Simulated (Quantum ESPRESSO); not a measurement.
# NiF2: which magnetic order is lowest

Aim: find out which collinear order of NiF2 costs least.

Program: Quantum ESPRESSO 7.5. Level of theory: PBE; plane waves with GBRV 1.5 PBE potentials, no spin-orbit coupling. Results are calculated unless marked as measured.

## Step 1: The structure

The structure is orthorhombic, space group Pnnm (No. 58). Conventional cell: a = 4.585 Å, b = 4.676 Å, c = 3.080 Å, α = 90.00°, β = 90.00°, γ = 90.00°. Nearest to Ni lie 6 F at 1.99 to 2.01 Å. Nearest to F lie 3 Ni at 1.99 to 2.01 Å. Farther neighbours and most contacts between anions are not listed.

The cell comes from Materials Project 2023-11-01, a database of computed structures, and need not be the stable phase.

## Step 2: Run 1, typed as ferro ++

The signs are those of the starting moments on the seeded atoms, the atoms that are given a moment.

pw.in reads:

```
&CONTROL
  calculation = 'scf'
  prefix = 'pwscf'
  outdir = './tmp'
  pseudo_dir = './pseudo'
  disk_io = 'nowf'
  tprnfor = .true.
  tstress = .true.
/
&SYSTEM
  ibrav = 0
  nat = 6
  ntyp = 2
  ecutwfc = 40
  ecutrho = 280
  nbnd = 45
  occupations = 'smearing'
  smearing = 'fd'
  degauss = 0.00367493
  nspin = 2
  starting_magnetization(1) = 0.1111
  starting_magnetization(2) = 0
/
&ELECTRONS
  conv_thr = 1.2d-08
  electron_maxstep = 150
  mixing_beta = 0.3
/
ATOMIC_SPECIES
Ni     58.6934 ni_pbe_v1.4.uspp.F.UPF
F      18.9984 f_pbe_v1.4.uspp.F.UPF
CELL_PARAMETERS angstrom
   4.5849407700    0.0000000000    0.0000000000
   0.0000000000    4.6763261400    0.0000000000
   0.0000000000    0.0000000000    3.0795428000
ATOMIC_POSITIONS crystal
Ni      0.0000000000    0.0000000000    0.0000000000
Ni      0.5000000000    0.5000000000    0.5000000000
F       0.2878925700    0.3191676300    0.0000000000
F       0.2121074300    0.8191676300    0.5000000000
F       0.7121074300    0.6808323700    0.0000000000
F       0.7878925700    0.1808323700    0.5000000000
K_POINTS automatic
8 8 8 0 0 0
```

On the command line:

```console
$ OMP_NUM_THREADS=1 mpirun -n 2 pw.x -nk 2 -in pw.in > pw.out
```

Log:

```text
Program PWSCF v.7.5 starts

     Message from routine setup:
     using ibrav=0 with symmetry is DISCOURAGED, use correct ibrav instead

     K-points division:     npool     =       2
     Subspace diagonalization in iterative solution of the eigenvalue problem:

     G-vector sticks info
     --------------------
     sticks:   dense  smooth     PW     G-vecs:    dense   smooth      PW
     Sum        1701     973    297                35251    15203    2629

     Using Slab Decomposition

     bravais-lattice index     =            0
     lattice parameter (alat)  =       8.6643  a.u.
     unit-cell volume          =     445.5756 (a.u.)^3
     number of atoms/cell      =            6
     number of atomic types    =            2
     number of electrons       =        64.00
     number of Kohn-Sham states=           45
     kinetic-energy cutoff     =      40.0000  Ry
     charge density cutoff     =     280.0000  Ry
     scf convergence threshold =      1.2E-08
     mixing beta               =       0.3000
     number of iterations used =            8  plain     mixing
     Exchange-correlation=  SLA  PW   PBX  PBC
                           (   1   4   3   4   0   0   0)

     celldm(1)=   8.664282  celldm(2)=   0.000000  celldm(3)=   0.000000
     celldm(4)=   0.000000  celldm(5)=   0.000000  celldm(6)=   0.000000

     crystal axes: (cart. coord. in units of alat)
               a(1) = (   1.000000   0.000000   0.000000 )
               a(2) = (   0.000000   1.019932   0.000000 )
               a(3) = (   0.000000   0.000000   0.671665 )

     reciprocal axes: (cart. coord. in units 2 pi/alat)
               b(1) = (  1.000000  0.000000  0.000000 )
               b(2) = (  0.000000  0.980458  0.000000 )
               b(3) = (  0.000000  0.000000  1.488838 )

     PseudoPot. # 1 for Ni read from file:
     ni_pbe_v1.4.uspp.F.UPF
     Pseudo is Ultrasoft + core correction, Zval = 18.0
     Generated by new atomic code, or converted to UPF format
     Using radial grid of  865 points,  6 beta functions with:
                l(1) =   0
                l(2) =   0
                l(3) =   1
                l(4) =   1
                l(5) =   2
                l(6) =   2
     Q(r) pseudized with 10 coefficients,  rinner =    0.980   0.980   0.980
                                                       0.980   0.980

     PseudoPot. # 2 for F  read from file:
     f_pbe_v1.4.uspp.F.UPF
     Pseudo is Ultrasoft, Zval =  7.0
     Generated by new atomic code, or converted to UPF format
     Using radial grid of  799 points,  4 beta functions with:
                l(1) =   0
                l(2) =   0
                l(3) =   1
                l(4) =   1
     Q(r) pseudized with  8 coefficients,  rinner =    0.950   0.950   0.950

     atomic species   valence    mass     pseudopotential
     Ni               18.00    58.69340     Ni( 1.00)
     F                 7.00    18.99840     F ( 1.00)

     Starting magnetic structure
     atomic species   magnetization
     Ni              0.111
     F               0.000

      8 Sym. Ops., with inversion, found ( 4 have fractional translation)

   Cartesian axes

     site n.     atom                  positions (alat units)
         1        Ni     tau(   1) = (   0.0000000   0.0000000   0.0000000  )
         2        Ni     tau(   2) = (   0.5000000   0.5099658   0.3358323  )
         3        F      tau(   3) = (   0.2878926   0.3255292   0.0000000  )
         4        F      tau(   4) = (   0.2121074   0.8354950   0.3358323  )
         5        F      tau(   5) = (   0.7121074   0.6944025   0.0000000  )
         6        F      tau(   6) = (   0.7878926   0.1844367   0.3358323  )

     number of k points=   125  Fermi-Dirac smearing, width (Ry)=  0.0037

     Number of k-points >= 100: set verbosity='high' to print them.

     Dense  grid:    35251 G-vectors     FFT dimensions: (  48,  48,  32)

     Smooth grid:    15203 G-vectors     FFT dimensions: (  36,  36,  24)

     Check: negative core charge=   -0.000010
     Generating pointlists ...
     new r_m :   0.1793 (alat units)  1.5532 (a.u.) for type    1
     new r_m :   0.1793 (alat units)  1.5532 (a.u.) for type    2

     Initial potential from superposition of free atoms

     starting charge      60.0000, renormalised to      64.0000
     Starting wfcs are   42 randomized atomic wfcs +    3 random wfcs

     Self-consistent Calculation

     iteration #  1     ecut=    40.00 Ry     beta= 0.30
     Davidson diagonalization with overlap
     ethr =  1.00E-02,  avg # of iterations =  5.9

     total energy              =    -865.03473399 Ry
     estimated scf accuracy    <      46.46623261 Ry

     total magnetization       =     2.55 Bohr mag/cell
     absolute magnetization    =     2.86 Bohr mag/cell

     iteration #  2     ecut=    40.00 Ry     beta= 0.30
     Davidson diagonalization with overlap
     ethr =  1.00E-02,  avg # of iterations =  3.0

     total energy              =    -879.03749457 Ry
     estimated scf accuracy    <      25.25289505 Ry

     total magnetization       =     0.10 Bohr mag/cell
     absolute magnetization    =     0.21 Bohr mag/cell

     iteration #  3     ecut=    40.00 Ry     beta= 0.30
     Davidson diagonalization with overlap
     ethr =  1.00E-02,  avg # of iterations =  2.0

     total energy              =    -881.00094455 Ry
     estimated scf accuracy    <       0.60233760 Ry

     total magnetization       =     2.66 Bohr mag/cell
     absolute magnetization    =     2.66 Bohr mag/cell

     [... further iterations left out ...]

     iteration # 11     ecut=    40.00 Ry     beta= 0.30
     Davidson diagonalization with overlap
     ethr =  2.72E-09,  avg # of iterations =  2.0

     total energy              =    -881.11953886 Ry
     estimated scf accuracy    <       0.00000063 Ry

     total magnetization       =     4.00 Bohr mag/cell
     absolute magnetization    =     4.06 Bohr mag/cell

     iteration # 12     ecut=    40.00 Ry     beta= 0.30
     Davidson diagonalization with overlap
     ethr =  9.79E-10,  avg # of iterations =  2.0

     total energy              =    -881.11955039 Ry
     estimated scf accuracy    <       0.00000020 Ry

     total magnetization       =     4.00 Bohr mag/cell
     absolute magnetization    =     4.06 Bohr mag/cell

     iteration # 13     ecut=    40.00 Ry     beta= 0.30
     Davidson diagonalization with overlap
     ethr =  3.08E-10,  avg # of iterations =  2.0

     total energy              =    -881.11955587 Ry
     estimated scf accuracy    <       0.00000001 Ry

     total magnetization       =     4.00 Bohr mag/cell
     absolute magnetization    =     4.06 Bohr mag/cell

     iteration # 14     ecut=    40.00 Ry     beta= 0.30
     Davidson diagonalization with overlap
     ethr =  2.06E-11,  avg # of iterations =  2.0

     Magnetic moment per site  (integrated on atomic sphere of radius R)
     atom   1 (R=0.179)  charge= 15.3973  magn=  1.6761
     atom   2 (R=0.179)  charge= 15.3973  magn=  1.6761
     atom   3 (R=0.179)  charge=  6.5080  magn=  0.1365
     atom   4 (R=0.179)  charge=  6.5080  magn=  0.1365
     atom   5 (R=0.179)  charge=  6.5080  magn=  0.1365
     atom   6 (R=0.179)  charge=  6.5080  magn=  0.1365

     End of self-consistent calculation

     Number of k-points >= 100: set verbosity='high' to print the bands.

     the Fermi energy is     7.6424 ev

!    total energy              =    -881.11956116 Ry
     estimated scf accuracy    <          5.5E-09 Ry
     smearing contrib. (-TS)   =      -0.00000641 Ry
     internal energy E=F+TS    =    -881.11955474 Ry

     The total energy is F=E-TS. E is the sum of the following terms:
     one-electron contribution =    -625.01754244 Ry
     hartree contribution      =     343.06117718 Ry
     xc contribution           =    -108.63572375 Ry
     ewald contribution        =    -490.52746573 Ry

     total magnetization       =     4.00 Bohr mag/cell
     absolute magnetization    =     4.06 Bohr mag/cell

     convergence has been achieved in  14 iterations

     Forces acting on atoms (cartesian axes, Ry/au):

     atom    1 type  1   force =     0.00000000    0.00000000    0.00000000
     atom    2 type  1   force =     0.00000000    0.00000000    0.00000000
     atom    3 type  2   force =    -0.00112540   -0.00015249   -0.00000000
     atom    4 type  2   force =     0.00112540   -0.00015249    0.00000000
     atom    5 type  2   force =     0.00112540    0.00015249    0.00000000
     atom    6 type  2   force =    -0.00112540    0.00015249    0.00000000

     Total force =     0.002271     Total SCF correction =     0.000038

     Computing stress (Cartesian axis) and pressure

          total   stress  (Ry/bohr**3)                   (kbar)     P=       27.55
   0.00016283   0.00000000   0.00000000           23.95        0.00        0.00
   0.00000000   0.00016866   0.00000000            0.00       24.81        0.00
   0.00000000   0.00000000   0.00023034            0.00        0.00       33.88

=------------------------------------------------------------------------------=
   JOB DONE.
=------------------------------------------------------------------------------=
```

Run time: 3.1 min. Hardware: 2 MPI ranks of Arm Neoverse V2, shared host; peak memory 0.58 GiB.

Spin moment in the atom's sphere by atom:

| atom | spin moment in the atom's sphere (μB) |
| --- | --- |
| Ni1 | 1.68 |
| Ni2 | 1.68 |
| F3 | 0.14 |
| F4 | 0.14 |
| F5 | 0.14 |
| F6 | 0.14 |

Read from the output:

| Item | Value |
| --- | --- |
| smearing term TS | 8.73e-5 eV |
| pressure | 2.755 GPa |
| magnetization | 4 μB |
| absolute magnetization | 4.063 μB |
| final state | ferromagnetic |

## Step 3: Run 2 (antiferro +−)

pw.in: that of step 2 with these lines changed.

```diff
@@ -12,6 +12,6 @@
   nat = 6
-  ntyp = 2
+  ntyp = 3
   ecutwfc = 40
   ecutrho = 280
-  nbnd = 45
+  nbnd = 43
   occupations = 'smearing'
@@ -21,3 +21,4 @@
   starting_magnetization(1) = 0.1111
-  starting_magnetization(2) = 0
+  starting_magnetization(2) = -0.1111
+  starting_magnetization(3) = 0
 /
@@ -29,3 +30,4 @@
 ATOMIC_SPECIES
-Ni     58.6934 ni_pbe_v1.4.uspp.F.UPF
+Ni1    58.6934 ni_pbe_v1.4.uspp.F.UPF
+Ni2    58.6934 ni_pbe_v1.4.uspp.F.UPF
 F      18.9984 f_pbe_v1.4.uspp.F.UPF
@@ -36,4 +38,4 @@
 ATOMIC_POSITIONS crystal
-Ni      0.0000000000    0.0000000000    0.0000000000
-Ni      0.5000000000    0.5000000000    0.5000000000
+Ni1     0.0000000000    0.0000000000    0.0000000000
+Ni2     0.5000000000    0.5000000000    0.5000000000
 F       0.2878925700    0.3191676300    0.0000000000
```

Log:

```text
[banner, memory and clock lines left out]
Program PWSCF v.7.5 starts

     Message from routine setup:
     using ibrav=0 with symmetry is DISCOURAGED, use correct ibrav instead

     bravais-lattice index     =            0
     lattice parameter (alat)  =       8.6643  a.u.
     unit-cell volume          =     445.5756 (a.u.)^3
     number of atoms/cell      =            6
     number of atomic types    =            3
     number of electrons       =        64.00
     number of Kohn-Sham states=           43
     kinetic-energy cutoff     =      40.0000  Ry
     charge density cutoff     =     280.0000  Ry
     scf convergence threshold =      1.2E-08
     mixing beta               =       0.3000
     number of iterations used =            8  plain     mixing
     Exchange-correlation=  SLA  PW   PBX  PBC
                           (   1   4   3   4   0   0   0)

     celldm(1)=   8.664282  celldm(2)=   0.000000  celldm(3)=   0.000000
     celldm(4)=   0.000000  celldm(5)=   0.000000  celldm(6)=   0.000000

     crystal axes: (cart. coord. in units of alat)
               a(1) = (   1.000000   0.000000   0.000000 )
               a(2) = (   0.000000   1.019932   0.000000 )
               a(3) = (   0.000000   0.000000   0.671665 )

     reciprocal axes: (cart. coord. in units 2 pi/alat)
               b(1) = (  1.000000  0.000000  0.000000 )
               b(2) = (  0.000000  0.980458  0.000000 )
               b(3) = (  0.000000  0.000000  1.488838 )

     PseudoPot. # 1 for Ni read from file:
     ni_pbe_v1.4.uspp.F.UPF
     Pseudo is Ultrasoft + core correction, Zval = 18.0

     PseudoPot. # 2 for Ni read from file:
     ni_pbe_v1.4.uspp.F.UPF
     Pseudo is Ultrasoft + core correction, Zval = 18.0

     PseudoPot. # 3 for F  read from file:
     f_pbe_v1.4.uspp.F.UPF
     Pseudo is Ultrasoft, Zval =  7.0

     atomic species   valence    mass     pseudopotential
     Ni1              18.00    58.69340     Ni( 1.00)
     Ni2              18.00    58.69340     Ni( 1.00)
     F                 7.00    18.99840     F ( 1.00)

     Starting magnetic structure
     atomic species   magnetization
     Ni1             0.111
     Ni2            -0.111
     F               0.000

      4 Sym. Ops., with inversion, found

   Cartesian axes

     site n.     atom                  positions (alat units)
         1        Ni1    tau(   1) = (   0.0000000   0.0000000   0.0000000  )
         2        Ni2    tau(   2) = (   0.5000000   0.5099658   0.3358323  )
         3        F      tau(   3) = (   0.2878926   0.3255292   0.0000000  )
         4        F      tau(   4) = (   0.2121074   0.8354950   0.3358323  )
         5        F      tau(   5) = (   0.7121074   0.6944025   0.0000000  )
         6        F      tau(   6) = (   0.7878926   0.1844367   0.3358323  )

     number of k points=   170  Fermi-Dirac smearing, width (Ry)=  0.0037

     Number of k-points >= 100: set verbosity='high' to print them.

     Dense  grid:    35251 G-vectors     FFT dimensions: (  48,  48,  32)

     Smooth grid:    15203 G-vectors     FFT dimensions: (  36,  36,  24)

     Check: negative core charge=   -0.000010
     Generating pointlists ...
     new r_m :   0.1793 (alat units)  1.5532 (a.u.) for type    1
     new r_m :   0.1793 (alat units)  1.5532 (a.u.) for type    2
     new r_m :   0.1793 (alat units)  1.5532 (a.u.) for type    3

     Initial potential from superposition of free atoms

     starting charge      60.0000, renormalised to      64.0000
     Starting wfcs are   42 randomized atomic wfcs +    1 random wfcs

     Self-consistent Calculation

     iteration #  1     ecut=    40.00 Ry     beta= 0.30
     Davidson diagonalization with overlap
     ethr =  1.00E-02,  avg # of iterations =  5.5

     total energy              =    -865.32531212 Ry
     estimated scf accuracy    <      45.84559503 Ry

     total magnetization       =    -0.00 Bohr mag/cell
     absolute magnetization    =     2.19 Bohr mag/cell

     iteration #  2     ecut=    40.00 Ry     beta= 0.30
     Davidson diagonalization with overlap
     ethr =  1.00E-02,  avg # of iterations =  3.0

     total energy              =    -879.01260462 Ry
     estimated scf accuracy    <      24.88427177 Ry

     total magnetization       =     0.00 Bohr mag/cell
     absolute magnetization    =     0.18 Bohr mag/cell

     [... further iterations left out ...]

     iteration # 13     ecut=    40.00 Ry     beta= 0.30
     Davidson diagonalization with overlap
     ethr =  1.84E-09,  avg # of iterations =  2.0

     total energy              =    -881.12877423 Ry
     estimated scf accuracy    <       0.00000003 Ry

     total magnetization       =     0.00 Bohr mag/cell
     absolute magnetization    =     3.64 Bohr mag/cell

     iteration # 14     ecut=    40.00 Ry     beta= 0.30
     Davidson diagonalization with overlap
     ethr =  4.93E-11,  avg # of iterations =  2.0

     Magnetic moment per site  (integrated on atomic sphere of radius R)
     atom   1 (R=0.179)  charge= 15.4053  magn=  1.5916
     atom   2 (R=0.179)  charge= 15.4053  magn= -1.5916
     atom   3 (R=0.179)  charge=  6.5038  magn= -0.0466
     atom   4 (R=0.179)  charge=  6.5038  magn=  0.0466
     atom   5 (R=0.179)  charge=  6.5038  magn= -0.0466
     atom   6 (R=0.179)  charge=  6.5038  magn=  0.0466

     End of self-consistent calculation

     Number of k-points >= 100: set verbosity='high' to print the bands.

     the Fermi energy is     7.7690 ev

!    total energy              =    -881.12877823 Ry
     estimated scf accuracy    <          4.6E-09 Ry
     smearing contrib. (-TS)   =      -0.00000010 Ry
     internal energy E=F+TS    =    -881.12877813 Ry

     The total energy is F=E-TS. E is the sum of the following terms:
     one-electron contribution =    -625.15604618 Ry
     hartree contribution      =     343.16955757 Ry
     xc contribution           =    -108.61482379 Ry
     ewald contribution        =    -490.52746573 Ry

     total magnetization       =     0.00 Bohr mag/cell
     absolute magnetization    =     3.64 Bohr mag/cell

     convergence has been achieved in  14 iterations

     Forces acting on atoms (cartesian axes, Ry/au):

     atom    1 type  1   force =     0.00000000    0.00000000    0.00000000
     atom    2 type  2   force =     0.00000000    0.00000000    0.00000000
     atom    3 type  3   force =    -0.00161200   -0.00214559    0.00000000
     atom    4 type  3   force =     0.00160375   -0.00213752    0.00000000
     atom    5 type  3   force =     0.00161200    0.00214559    0.00000000
     atom    6 type  3   force =    -0.00160375    0.00213752    0.00000000

     Total force =     0.005356     Total SCF correction =     0.000083

     Computing stress (Cartesian axis) and pressure

          total   stress  (Ry/bohr**3)                   (kbar)     P=       19.63
   0.00013570  -0.00000012   0.00000000           19.96       -0.02        0.00
  -0.00000012   0.00013947   0.00000000           -0.02       20.52        0.00
   0.00000000   0.00000000   0.00012514            0.00        0.00       18.41
```

Elapsed: 4 min, on 2 MPI ranks; peak memory 0.62 GiB; 8 min of CPU time.

Spin moment in the atom's sphere by atom:

| atom | spin moment in the atom's sphere (μB) |
| --- | --- |
| Ni1 | 1.59 |
| Ni2 | -1.59 |
| F3 | -0.05 |
| F4 | 0.05 |
| F5 | -0.05 |
| F6 | 0.05 |

Numbers from this step:

```yaml
smearing_term_ts: 1.34e-6 eV
pressure: 1.963 GPa
magnetization: 0 μB
absolute_magnetization: 3.645 μB
final_state: antiferromagnetic
```

(Continued in part 2 of 2.)

[Logs and program files are shortened in this print: banners, set-up blocks, solver, clock and traceback lines can be left out without a mark of their own.]

[Logs are printed without paths, hosts, clocks, repeated set-up lines and the standing remarks that a program may print on its own settings, such as how far it seeks lower states.]

[Hosts, paths, dates, database ids (printed as entryN), source tags and the programs' standing remarks are cut or masked in the printed files.]

[Where a cell is said to come from a database of computed structures, the database is the Materials Project.]
